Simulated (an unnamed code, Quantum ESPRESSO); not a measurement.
## NdZn (Pm-3m): faulty phonon inputs

What do faulty inputs do to a phonon run on NdZn (Pm-3m)?

Method: DFT PBEsol, scalar-relativistic, plane waves, PseudoDojo norm-conserving, 4f in core pseudopotentials, in Quantum ESPRESSO 7.5.

This is a report of a sequence of runs, with most program output left out.

### 1. Starting point

Symmetry: Pm-3m, No. 221, cubic system. The conventional cell has a = 3.615 Å, b = 3.615 Å, c = 3.615 Å, α = 90.00°, β = 90.00°, γ = 90.00°. Nearest to Nd lie 8 Zn at 3.13 Å. Nearest to Zn lie 8 Nd at 3.13 Å. Farther neighbours are not listed.

### 2. Ground state

The response is built on this ground state, so it is converged far tighter than an energy would need. Occupations are smeared.

scf.in

```
&CONTROL
  calculation = 'scf'
  prefix      = 'x'
  outdir      = './tmp'
  pseudo_dir  = './pseudo'
  tprnfor     = .true.
  tstress     = .true.
/
&SYSTEM
  ibrav       = 1
  celldm(1)   = 6.83079488
  nat         = 2
  ntyp        = 2
  ecutwfc     = 76.0
  input_dft   = 'pbesol'
  occupations = 'smearing'
  smearing    = 'mv'
  degauss     = 0.02
/
&ELECTRONS
  conv_thr         = 1.0d-12
  mixing_beta      = 0.7
  electron_maxstep = 100
/
ATOMIC_SPECIES
 Nd    144.2420  Nd.upf
 Zn     65.3800  Zn.upf
ATOMIC_POSITIONS crystal
 Nd     0.000000000   0.000000000   0.000000000
 Zn     0.500000000   0.500000000   0.500000000
K_POINTS automatic
 8 8 8 0 0 0
```

Command:

```
OMP_NUM_THREADS=1 mpirun -n 4 pw.x -nk 4 -in scf.in > scf.out
```

It took 13 s on 4 MPI ranks of Arm Neoverse V1, shared host.

Numbers from this step:

* volume per atom: 23.61 Å³
* pressure: -0.1840 GPa
* gap on the k-mesh: 0 eV

The cell stands at -0.18 GPa, close enough for phonons.

### 3. Linear response at Γ

At q = 0 one unit cell holds all displacements; symmetry groups them into irreducible representations that are solved one by one. With smeared occupations no response to a homogeneous field can be asked.

ph.in

```
phonons
&INPUTPH
  prefix       = 'x'
  outdir       = './tmp'
  fildyn       = 'g.dyn'
  tr2_ph       = 1.0d-18
  alpha_mix(1) = 0.4
  nmix_ph      = 8
/
0.000000000 0.000000000 0.000000000
```

Command:

```
OMP_NUM_THREADS=1 mpirun -n 4 ph.x -nk 4 -in ph.in > ph.out
```

The job ended after 3.7 min (4 MPI ranks; 15 min of CPU time).

Read from the output:

```yaml
largest_acoustic_frequency_at_the_zone_centre_before_the_sum_rule: -23.68 cm⁻¹
highest_optical_zone_centre_mode_no_lo_to_term: 123.2 cm⁻¹
lowest_optical_zone_centre_mode: 123.2 cm⁻¹
```

The acoustic modes at Γ come out as far as 23.7 cm⁻¹ from zero, where they should vanish, a sizeable error of basis and grid or of the response kernel of this functional.

### 4. Zone-centre response: a misspelt key

It starts from a fresh copy of the ground state of step 2.

ph.in

```
phonons
&INPUTPH
  prefix       = 'x'
  outdir       = './tmp'
  fildyn       = 'b.dyn'
  tr2_ph       = 1.0d-18
  alpha_mix(1) = 0.4
  nmix_ph      = 8
  tr2ph        = 1.0d-14
/
0.000000000 0.000000000 0.000000000
```

Wall time 0.51 s (4 MPI ranks).

The program refused the input: “Error in routine read_namelists (1): bad line in namelist &inputph: " tr2ph = 1.0d-14" (error could be in the previous line)”.

The fault: a misspelt key.

The parser knows a fixed set of names; the spelling has to be mended.

### 5. Ground state: a ground state far from converged

A fault is put into the input on purpose.

Changes to scf.in since step 2:

```diff
@@ -20,5 +20,5 @@
 &ELECTRONS
-  conv_thr         = 1.0d-12
+  conv_thr         = 0.001
   mixing_beta      = 0.7
-  electron_maxstep = 100
+  electron_maxstep = 60
 /
```

Command:

```
OMP_NUM_THREADS=1 mpirun -n 4 pw.x -nk 4 -in scf.in > scf.out
```

Wall time 5.5 s (4 MPI ranks).

The run ended normally, but on settings that are not sound.

The fault: a ground state far from converged; the pressure is 11.24 GPa against -0.1840 GPa in the sound run.

Errors of the wavefunctions pass into the response; the ground state has to be converged as tightly as in the sound run.

### 6. Linear response at Γ: a ground state far from converged

The response is run on the faulty ground state of the step before.

It starts from a fresh copy of the ground state of step 5.

Changes to ph.in since step 4:

```diff
@@ -8,3 +8,3 @@
   nmix_ph      = 8
-  tr2ph        = 1.0d-14
+  niter_ph     = 50
 /
```

Command:

```
OMP_NUM_THREADS=1 mpirun -n 4 ph.x -nk 4 -in ph.in > ph.out
```

The job ended after 3.7 min (4 MPI ranks).

The program raised no error, yet the settings are not those of a careful run.

The fault: a ground state far from converged; the modes run from 55 to 648 cm⁻¹, where the sound run has -24 to 123 cm⁻¹.

Errors of the wavefunctions pass into the response; the ground state has to be converged as tightly as in the sound run.

### 7. Results

```
A misspelt key (ph.x)                    : refused: Error in routine read_namelists (1): bad line in namelist &inputph: " tr2ph = 1.0d-14" (error could be in the previous line)
A ground state far from converged (pw.x) : ran to the end; the pressure is 11.24 GPa against -0.1840 GPa in the sound run
A ground state far from converged (ph.x) : ran to the end; the modes run from 55 to 648 cm⁻¹, where the sound run has -24 to 123 cm⁻¹
```

An error message ends the chain for a misspelt key. It runs on without an error for a ground state far from converged; there the results, not the exit status, have to be read.

[Host names and launcher messages were left out of these logs when they were recorded.]

[Logs are printed without paths, hosts, clocks, repeated set-up lines and the standing remarks that a program may print on its own settings, such as how far it seeks lower states.]

[Hosts, paths, dates, database ids (printed as entryN), source tags and the programs' standing remarks are cut or masked in the printed files.]
